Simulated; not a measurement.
# Do the potentials matter for GW? GaAs (F-43m) at Γ

How far do the atomic datasets move the G0W0 levels of GaAs (F-43m)?

Main program and level: unnamed code; G0W0 on PBE, plane waves, several kinds of atomic data.

## 1. Set-up

The structure is cubic, space group F-43m (No. 216). The conventional cell has a = 5.654 Å, b = 5.654 Å, c = 5.654 Å, α = 90.00°, β = 90.00°, γ = 90.00°. Ga has 4 As at 2.45 Å nearest. As has 4 Ga at 2.45 Å nearest. Farther neighbours are not listed.

Coordinates:

```cif
data_structure
_symmetry_space_group_name_H-M 'P 1'
_symmetry_Int_Tables_number 1
_cell_length_a 3.9978
_cell_length_b 3.9978
_cell_length_c 3.9978
_cell_angle_alpha 60.000
_cell_angle_beta 60.000
_cell_angle_gamma 60.000
_cell_volume 45.18
loop_
_atom_site_label
_atom_site_type_symbol
_atom_site_fract_x
_atom_site_fract_y
_atom_site_fract_z
_atom_site_occupancy
Ga1 Ga 0.00000 0.00000 0.00000 1
As2 As 0.25000 0.25000 0.25000 1
```

The cell and positions come from the Crystallography Open Database and are kept as given unless a step says otherwise.

## 2. PAW set soft_1 data

G0W0 replaces the xc potential by the self-energy, built once from these orbitals. Only a window of levels is corrected, while the sums run over the empty bands that the input names. This step takes PAW set soft_1 files.

This step: G0W0 on PBE, plane waves, PAW; PAW set soft_1.

Contents of input.yaml:

```yaml
crystal:
  lattice:
    - [0.0, 2.82685, 2.82685]
    - [2.82685, 0.0, 2.82685]
    - [2.82685, 2.82685, 0.0]
  atoms:
    - { symbol: Ga, position: [0.0, 0.0, 0.0] }
    - { symbol: As, position: [0.25, 0.25, 0.25] }
kpoints:
  mp_grid: { grid: [4, 4, 4] }
hamiltonian:
  xc: pbe
  pseudopotentials: { kind: paw, paw: { folder: soft_1 } }
scf:
  occupations: { method: fixed }
gw:
  n_empty_bands: 188
  ecut_chi: 150.0
  qp_bands: [v6, c3]
  qp_kpoints: [[0, 0, 0]]
  screening: { model: contour_deformation }
```

The run is started by

```console
$ dft run input.yaml --threads 3 --pin off --max-ram 92160MiB --backend cuda --events-out ev --progress --plain --runs-dir out --devices 1 --max-vram 13GiB
```

Numbers of over 12 decimals in the logs are rounded to 6 here.

The program printed:

```text
GPUs: using 1 of 1 available (devices: 1).
Engine: dft, x86_64-unknown-linux-gnu
Pseudopotentials: kind: paw
Pseudopotential: Ga, paw, valence charge 13, recommended cutoff 420 eV (normal), soft_1/Ga.paw
Pseudopotential: As, paw, valence charge 15, recommended cutoff 420 eV (normal), soft_1/As.paw
Functional definition: PBE
  parameter kappa = 0.804
  parameter beta = 0.066725
  exchange = pbe_x(kappa = kappa, mu = beta*pi^2/3)
  correlation = pbe_c(beta = beta)
device memory: the entry about to start is reckoned to put 0.8 GiB on a device that reports 52.9 GiB free (of which the cap on the GPU budget leaves the run 13.0 GiB)
GPU FFT provider: cuFFT
GPU libraries: cuBLAS 13.8.2, cuFFT 12.4.0, cuSOLVER 12.3.4
Crystal: 2 atoms, lattice volume = 45.179 Å³
Basis set: ecut = 420 eV, 893 PW (Γ)
Bands: 18, of which v1, the nominal top of the filled ones, is band 14 counted from 1 (13 counted from 0)
Symmetry: 24 space group operations
Space group: F-43m (ITA 216), of the structure as read, at distance tolerance 3.6e-5 Å
k-points: 8 of 64 (time reversal used)
Non-local potential: Ga, projectors of the file, l = 0: 2, l = 1: 2, l = 2: 3, l = 3: 1
Non-local potential: As, projectors of the file, l = 0: 2, l = 1: 2, l = 2: 3, l = 3: 1
PAW form: soft (Blöchl's): semilocal exchange-correlation on the pseudo side does not see the compensation charge
PAW one-centre angular grid: Ga, 590 points (default); XC on 64 Gauss nodes
PAW one-centre angular grid: As, 590 points (default); XC on 64 Gauss nodes
Initial density: superposition of atomic densities (chi_scale 0.1, normalization cell, long waves kept (reshape's long-wave potential 0.00 eV rms))
Initial wavefunctions: pseudopotential atomic-orbital guess
GPU buffer pool allocated for 19683 grid points (all kernels)
GPU transforms: local potential and band sums: pruned to the plane-wave sphere, on 25×27×27
Functional: x = pbe(κ = 0.804, μ = 0.219515), c = pbe(β = 0.066725)
SCF iter   1: F=—  HF=-8639.764876 eV  |F-HF|=—  |Δ(HF+E_count)|=         —  Δρ=4.60e-2  dr2=5.43e-1  ethr=3.10e-3  ⟨swp⟩=4.5  Hψ=622  notcnv=0  defer=10
preconditioner: auto → none  [insulator: Δε(μ)=0.521 eV  Ē_g=15.649 eV  n_scr=14 (ndim 8)  ℏωp=23.4 eV  f_vac=0.001  ε∞_Penn≈3.2]
SCF iter   2: F=—  HF=-8639.685823 eV  |F-HF|=—  |Δ(HF+E_count)|=   7.91e-2  Δρ=1.98e-2  dr2=9.93e-2  ethr=1.94e-3  ⟨swp⟩=2.0  Hψ=229  notcnv=0  defer=11
SCF iter   3: F=—  HF=-8639.679029 eV  |F-HF|=—  |Δ(HF+E_count)|=   6.79e-3  Δρ=5.60e-3  dr2=7.02e-3  ethr=3.55e-4  ⟨swp⟩=2.2  Hψ=243  notcnv=0  defer=10
SCF iter   4: F=—  HF=-8639.672949 eV  |F-HF|=—  |Δ(HF+E_count)|=   6.08e-3  Δρ=9.07e-4  dr2=1.52e-4  ethr=2.51e-5  ⟨swp⟩=2.5  Hψ=244  notcnv=0  defer=12
SCF iter   5: F=—  HF=-8639.673057 eV  |F-HF|=—  |Δ(HF+E_count)|=   1.08e-4  Δρ=2.88e-4  dr2=2.07e-5  ethr=5.42e-7  ⟨swp⟩=2.0  Hψ=271  notcnv=0  defer=11
SCF iter   6: F=—  HF=-8639.673070 eV  |F-HF|=—  |Δ(HF+E_count)|=   1.35e-5  Δρ=7.55e-5  dr2=1.41e-6  ethr=7.40e-8  ⟨swp⟩=2.0  Hψ=261  notcnv=0  defer=8
SCF iter   7: F=-8639.673071 eV  HF=-8639.673071 eV  |F-HF|=6.45e-8  |Δ(HF+E_count)|=   4.22e-7  Δρ=1.14e-5  dr2=4.49e-8  ethr=3.57e-10  ⟨swp⟩=4.0  Hψ=685  notcnv=0
SCF 1 converged in 7 iterations: F = -8639.673071 eV  dr2 = 4.49e-8
[...]
device memory: the entry about to start is reckoned to put 1.3 GiB on a device that reports 52.9 GiB free (of which the cap on the GPU budget leaves the run 13.0 GiB)
NSCF: frozen V_eff on 8 k-points
[...]
device memory: the entry about to start is reckoned to put 3.2 GiB on a device that reports 52.9 GiB free (of which the cap on the GPU budget leaves the run 13.0 GiB)
NSCF: frozen V_eff on 8 k-points
G₀W₀ screening: q 1/8
[... further progress lines ...]
device memory: the entry about to start is reckoned to put 0.3 GiB on a device that reports 57.4 GiB free (of which the cap on the GPU budget leaves the run 13.0 GiB)
NSCF: frozen V_eff on 1 k-points
SCF converged after 7 iterations
Free energy (F): -8639.673071 eV
Harris-Foulkes:  -8639.673071 eV  (|F-HF|=6.45e-8)
Internal energy: -8639.673071 eV  (E = F + TS)
E sigma→0 (E₀):  -8639.673071 eV
Fermi energy:    7.972274 eV
--- Per-component energies (eV) ---
  E_band       = -317.846635
  E_kinetic    = 210.415325
  E_local      = -3660.124984  (includes V_loc(G=0)·N_el)
  E_nonlocal   = -485.743421
  E_hartree    = 2134.173457
  E_xc         = -133.939773
  E_vxc        = -130.045653  (∫ρ·V_xc dr)
  E_paw        = -4005.725649  (= ΣΔE_a)
  E_vpaw       = -520.686171  (= ΣTr[D̂ρ^β])
  E_aug_tail   = -0.000239  (compensation charges beyond the density's cutoff)
  E_ewald      = -2698.727786
  E_smearing   = -0.000000  (= −TS)
  E_closure    = 0.000000  (closes the sum)
  Σ components = -8639.673071   (vs F -8639.673071, Δ=0.00e0)
--- Band table (eV; the first three rows and the last of 8) ---
  k-point 0: bands = [... 10 lower, -4.7569, 7.9723, 7.9723, 7.9723, 8.4793, 11.6785, 11.6785, 11.6785]
  k-point 1: bands = [... 10 lower, -4.0637, 3.8250, 7.2901, 7.2901, 9.4073, 12.5477, 12.5477, 13.9238]
  k-point 2: bands = [... 10 lower, -2.9882, 1.3203, 6.8251, 6.8251, 8.9575, 12.5878, 12.5878, 15.7167]
  k-point 7: bands = [... 10 lower, -2.1869, 1.3227, 4.4292, 4.6184, 12.5822, 12.6837, 13.3590, 14.0055]
--- G₀W₀: contour deformation, 8 samples at zero and on the imaginary axis and 4 off it, 64 q-points, 188 empty bands' worth ---
  eigenvalues of the whole cell's RPA ε∞ on this k-mesh (on a slab, of 1 + 4πα/V) = 140.4854, 140.4854, 140.4854; static W/v taken at q = 0 is 0.007118
  bands read: the sum over 202 bands ends inside a degenerate multiplet in 3 slots, whose members it reads at an even weight; the widest, k=0: bands 202 to 204 (counted from 1) at 1/3 each
    ik  band        ε_KS         Σx   Σc(E_QP)       V_xc       Z   E_QP_lin       E_QP  E_QP is
     0     9     -6.7884   -56.9001    10.9226   -43.5446  0.6769    -9.2937    -9.2213  root
     0    10     -6.7884   -56.9001    10.9226   -43.5446  0.6769    -9.2937    -9.2213  root
     0    11     -4.7569   -20.9915     6.5629   -13.9998  0.6119    -5.1941    -5.1856  root
     0    12      7.9723   -17.1616     1.3006   -15.3223  0.7574     7.4209     7.4336  root
     0    13      7.9723   -17.1616     1.3006   -15.3223  0.7574     7.4209     7.4336  root
     0    14      7.9723   -17.1616     1.3006   -15.3223  0.7574     7.4209     7.4336  root
     0    15      8.4793   -11.6241    -4.2063   -16.0509  0.7665     8.7013     8.6997  root
     0    16     11.6785    -7.7325    -4.4601   -12.1841  0.7542    11.6701    11.6701  root
     0    17     11.6785    -7.7325    -4.4601   -12.1841  0.7542    11.6701    11.6701  root
```

Wall time 7.2 s (1 × NVIDIA H100 80GB HBM3 (shared by 6 runs) with 3 threads of AMD EPYC 7R13 (Zen 3), shared host); peak memory 1.1 GiB.

In the SCF lines HF is the Harris–Foulkes energy and dr2 the Hartree energy of the density residual, in eV; the loop may stop once dr2 is under the threshold and the program's other checks hold. Hψ counts applications of the Hamiltonian.

Numbers from this step:

```
bands summed                                 : 202
RPA ε∞ on this mesh (eigenvalues)            : 140.5, 140.5, 140.5
plane waves in the screening matrix          : 169
q-points in the mesh                         : 64
least direct G0W0 gap on the computed points : 1.266 eV
```

## 3. Hard PAW data

This step: G0W0 on PBE, plane waves, PAW.

input.yaml, as its differences from that of step 2:

```diff
@@ -12,3 +12,3 @@
   xc: pbe
-  pseudopotentials: { kind: paw, paw: { folder: soft_1 } }
+  pseudopotentials: { kind: paw, source: dft }
 scf:
```

The program printed:

```text
GPUs: using 1 of 1 available (devices: 1).
[...]
GPU FFT provider: cuFFT
GPU libraries: cuBLAS 13.8.2, cuFFT 12.4.0, cuSOLVER 12.3.4
Crystal: 2 atoms, lattice volume = 45.179 Å³
Basis set: ecut = 1020 eV, 3383 PW (Γ)
Bands: 22, of which v1, the nominal top of the filled ones, is band 18 counted from 1 (17 counted from 0)
Symmetry: 24 space group operations
[...]
k-points: 8 of 64 (time reversal used)
[...]
GPU buffer pool allocated for 110592 grid points (all kernels)
[...]
SCF iter   1: F=—  HF=-13270.850427 eV  |F-HF|=—  |Δ(HF+E_count)|=         —  Δρ=4.83e-2  dr2=6.31e-1  ethr=3.10e-3  ⟨swp⟩=4.8  Hψ=689  notcnv=0  defer=10
[...]
SCF iter   7: F=-13270.696496 eV  HF=-13270.696496 eV  |F-HF|=5.85e-8  |Δ(HF+E_count)|=   1.12e-8  Δρ=1.36e-5  dr2=4.96e-8  ethr=2.78e-10  ⟨swp⟩=5.9  Hψ=956  notcnv=0
SCF 1 converged in 7 iterations: F = -13270.696496 eV  dr2 = 4.96e-8
[...]
NSCF: frozen V_eff on 8 k-points
[...]
G₀W₀ screening: q 1/8
[... further progress lines ...]
[...]
SCF converged after 7 iterations
Free energy (F): -13270.696496 eV
[...]
Internal energy: -13270.696496 eV  (E = F + TS)
E sigma→0 (E₀):  -13270.696496 eV
Fermi energy:    8.897287 eV
[...]
--- Band table (eV; the first three rows and the last of 8) ---
  k-point 0: bands = [... 14 lower, -3.8323, 8.8973, 8.8973, 8.8973, 9.4065, 12.6038, 12.6038, 12.6038]
  k-point 1: bands = [... 14 lower, -3.1391, 4.7496, 8.2153, 8.2153, 10.3337, 13.4730, 13.4730, 14.8500]
  k-point 2: bands = [... 14 lower, -2.0634, 2.2441, 7.7505, 7.7505, 9.8834, 13.5126, 13.5126, 16.6448]
  k-point 7: bands = [... 14 lower, -1.2617, 2.2461, 5.3543, 5.5433, 13.5094, 13.6089, 14.2858, 14.9294]
[...]
0    13     -5.8589   -56.9008    11.1088   -43.5430  0.6780    -8.1484    -8.1079  root
     0    14     -5.8589   -56.9008    11.1088   -43.5430  0.6780    -8.1484    -8.1079  root
     0    15     -3.8323   -21.0013     6.5613   -14.0065  0.6100    -4.2737    -4.2658  root
     0    16      8.8973   -17.1599     1.2961   -15.3190  0.7576     8.3396     8.3525  root
     0    17      8.8973   -17.1599     1.2961   -15.3190  0.7576     8.3396     8.3525  root
     0    18      8.8973   -17.1599     1.2961   -15.3190  0.7576     8.3396     8.3525  root
     0    19      9.4065   -11.5991    -4.2108   -16.0243  0.7667     9.6223     9.6209  root
     0    20     12.6038    -7.7256    -4.4606   -12.1774  0.7533    12.5950    12.5950  root
     0    21     12.6038    -7.7256    -4.4606   -12.1774  0.7533    12.5950    12.5950  root
```

Wall time 11 s (1 × NVIDIA H100 80GB HBM3 (shared by 6 runs) with 3 threads); peak memory 1.2 GiB.

This step gave:

| Property | Result |
| --- | --- |
| bands summed | 206 |
| RPA ε∞ on this mesh (eigenvalues) | 139.1, 139.1, 139.1 |
| plane waves in the screening matrix | 169 |
| q-points in the mesh | 64 |
| least direct G0W0 gap on the computed points | 1.268 eV |

## 4. Norm-conserving data

This step: G0W0 on PBE, plane waves, norm-conserving pseudopotentials.

input.yaml, as its differences from that of step 3:

```diff
@@ -12,3 +12,3 @@
   xc: pbe
-  pseudopotentials: { kind: paw, source: dft }
+  pseudopotentials: { kind: nc }
 scf:
```

The program printed:

```text
GPUs: using 1 of 1 available (devices: 1).
[...]
GPU FFT provider: cuFFT
GPU libraries: cuBLAS 13.8.2, cuFFT 12.4.0, cuSOLVER 12.3.4
Crystal: 2 atoms, lattice volume = 45.179 Å³
Basis set: ecut = 1142.878222 eV, 3839 PW (Γ)
Bands: 18, of which v1, the nominal top of the filled ones, is band 14 counted from 1 (13 counted from 0)
Symmetry: 24 space group operations
[...]
k-points: 8 of 64 (time reversal used)
[...]
0    12      8.8475   -17.1459     1.2965   -15.3093  0.7574     8.2948     8.3075  root
     0    13      8.8475   -17.1459     1.2965   -15.3093  0.7574     8.2948     8.3075  root
     0    14      8.8475   -17.1459     1.2965   -15.3093  0.7574     8.2948     8.3075  root
     0    15      9.3501   -11.6182    -4.2095   -16.0732  0.7666     9.5977     9.5957  root
     0    16     12.5565    -7.7279    -4.4771   -12.1879  0.7545    12.5395    12.5395  root
     0    17     12.5565    -7.7279    -4.4771   -12.1879  0.7545    12.5395    12.5395  root
[key lines of the parts left out:]
SCF converged after 7 iterations
Free energy (F): -4967.661645 eV
Fermi energy:    8.847521 eV
```

Elapsed: 11 s, on 1 × NVIDIA H100 80GB HBM3 (shared by 6 runs) with 3 threads; peak memory 1.1 GiB.

This step gave:

```yaml
bands_summed: 202
rpa_eps_infinity_on_this_mesh_eigenvalues: 143.6, 143.6, 143.6
plane_waves_in_the_screening_matrix: 169
least_direct_g0w0_gap_on_the_computed_points: 1.288 eV
```

## 5. All-electron data

This step: G0W0 on PBE, plane waves, all-electron datasets made for the crystal.

input.yaml, as its differences from that of step 4:

```diff
@@ -12,3 +12,3 @@
   xc: pbe
-  pseudopotentials: { kind: nc }
+  pseudopotentials: { kind: all_electron }
 scf:
```

The program printed:

```text
GPUs: using 1 of 1 available (devices: 1).
[...]
GPU FFT provider: cuFFT
GPU libraries: cuBLAS 13.8.2, cuFFT 12.4.0, cuSOLVER 12.3.4
Crystal: 2 atoms, lattice volume = 45.179 Å³
Basis set: ecut = 2700 eV, 14331 PW (Γ), exchange–correlation on 144×144×144 points (8 copies of the dense FFT grid, shifted against one another)
Bands: 39, of which v1, the nominal top of the filled ones, is band 32 counted from 1 (31 counted from 0)
[...]
0    30     11.2170   -17.1615     1.3086   -15.3281  0.7576    10.6797    10.6922  root
     0    31     11.2170   -17.1615     1.3086   -15.3281  0.7576    10.6797    10.6922  root
     0    32     11.2170   -17.1615     1.3086   -15.3281  0.7576    10.6797    10.6922  root
     0    33     11.7272   -11.6011    -4.2106   -16.0354  0.7667    11.9526    11.9510  root
     0    34     14.9238    -7.7233    -4.4606   -12.1792  0.7530    14.9191    14.9191  root
     0    35     14.9238    -7.7233    -4.4606   -12.1792  0.7530    14.9191    14.9191  root
[key lines of the parts left out:]
SCF converged after 7 iterations
Free energy (F): -114424.277254 eV
Fermi energy:    11.217017 eV
```

Elapsed: 16 s, on 1 × NVIDIA H100 80GB HBM3 (shared by 6 runs) with 3 threads; peak memory 2.1 GiB.

Numbers from this step:

- bands summed: 220
- RPA ε∞ on this mesh (eigenvalues): 138.4, 138.4, 138.4
- plane waves in the screening matrix: 169
- least direct G0W0 gap on the computed points: 1.259 eV

## 6. The levels at Γ

PBE levels at Γ, in eV from the top filled level at Γ, which need not be the valence top:

| band | PAW set soft_1 | hard PAW | norm-conserving | all-electron |
| --- | --- | --- | --- | --- |
| v6 | -14.761 | -14.756 | -14.793 | -14.756 |
| v5 | -14.761 | -14.756 | -14.793 | -14.756 |
| v4 | -12.729 | -12.730 | -12.729 | -12.729 |
| v3 | 0.000 | 0.000 | 0.000 | 0.000 |
| v2 | 0.000 | 0.000 | 0.000 | 0.000 |
| v1 | 0.000 | 0.000 | 0.000 | 0.000 |
| c1 | 0.507 | 0.509 | 0.503 | 0.510 |
| c2 | 3.706 | 3.707 | 3.709 | 3.707 |
| c3 | 3.706 | 3.707 | 3.709 | 3.707 |

G0W0 levels at Γ, in eV from the top filled level at Γ, which need not be the valence top:

```csv
band,PAW set soft_1,hard PAW,norm-conserving,all-electron
v6,-16.655,-16.460,-16.707,-16.467
v5,-16.655,-16.460,-16.707,-16.467
v4,-12.619,-12.618,-12.596,-12.605
v3,0.000,0.000,0.000,0.000
v2,0.000,0.000,0.000,0.000
v1,0.000,0.000,0.000,0.000
c1,1.266,1.268,1.288,1.259
c2,4.236,4.243,4.232,4.227
c3,4.236,4.243,4.232,4.227
```

Times are wall times on 1 × NVIDIA H100 80GB HBM3 (shared by 6 runs) with 3 threads of AMD EPYC 7R13 (Zen 3), shared host, good to a factor of about two.

```
           data  cutoff (eV)  plane waves  electrons   time  host memory (GiB)
 PAW set soft_1          420          893       28.0  7.2 s                1.1
       hard PAW         1020         3383       36.0   11 s                1.2
norm-conserving         1143         3839       28.0   11 s                1.1
   all-electron         2700        14331       64.0   16 s                2.1
```

## 7. Summary of results

| Quantity | Value |
| --- | --- |
| PAW set soft_1 | direct gap at Γ 1.27 eV (start 0.51 eV) |
| hard PAW | direct gap at Γ 1.27 eV (start 0.51 eV) |
| norm-conserving | direct gap at Γ 1.29 eV (start 0.50 eV) |
| all-electron | direct gap at Γ 1.26 eV (start 0.51 eV) |
| settings | 4×4×4 mesh, 188 empty bands, screening to 150 eV |

Against the all-electron run, the direct G0W0 gap at Γ differs by +0.01 eV (PAW set soft_1), +0.01 eV (hard PAW) and +0.03 eV (norm-conserving), and the starting gap by −0.003, −0.001 and −0.01 eV. The largest difference in any level is −0.24 eV, for v6 on norm-conserving data. All runs share mesh, empty bands and screening cutoff, which are modest; harder data converge more slowly in bands, so part of the differences is basis error. On this mesh the RPA ε∞ passes 90, more than nearly any semiconductor shows; a coarse mesh does this where one point with a narrow direct gap carries much weight. The screening is then too strong, and the G0W0 gap should not be taken as the material's. The many-body steps are scalar-relativistic: spin-orbit coupling is not in them.

[Paths, hosts, dates, memory and timing lines, banners, echoed tables and standing remarks are left out of the program output.]

[Logs are printed without paths, hosts, clocks, repeated set-up lines and the standing remarks that a program may print on its own settings, such as how far it seeks lower states.]

[Runs of the session that timed out or met a known fault of the program may be left out.]

[Cells called generated may have been cut or substituted from an entry of the Crystallography Open Database or the Materials Project.]

[Hosts, paths, dates, database ids (printed as entryN), source tags and the programs' standing remarks are cut or masked in the printed files.]
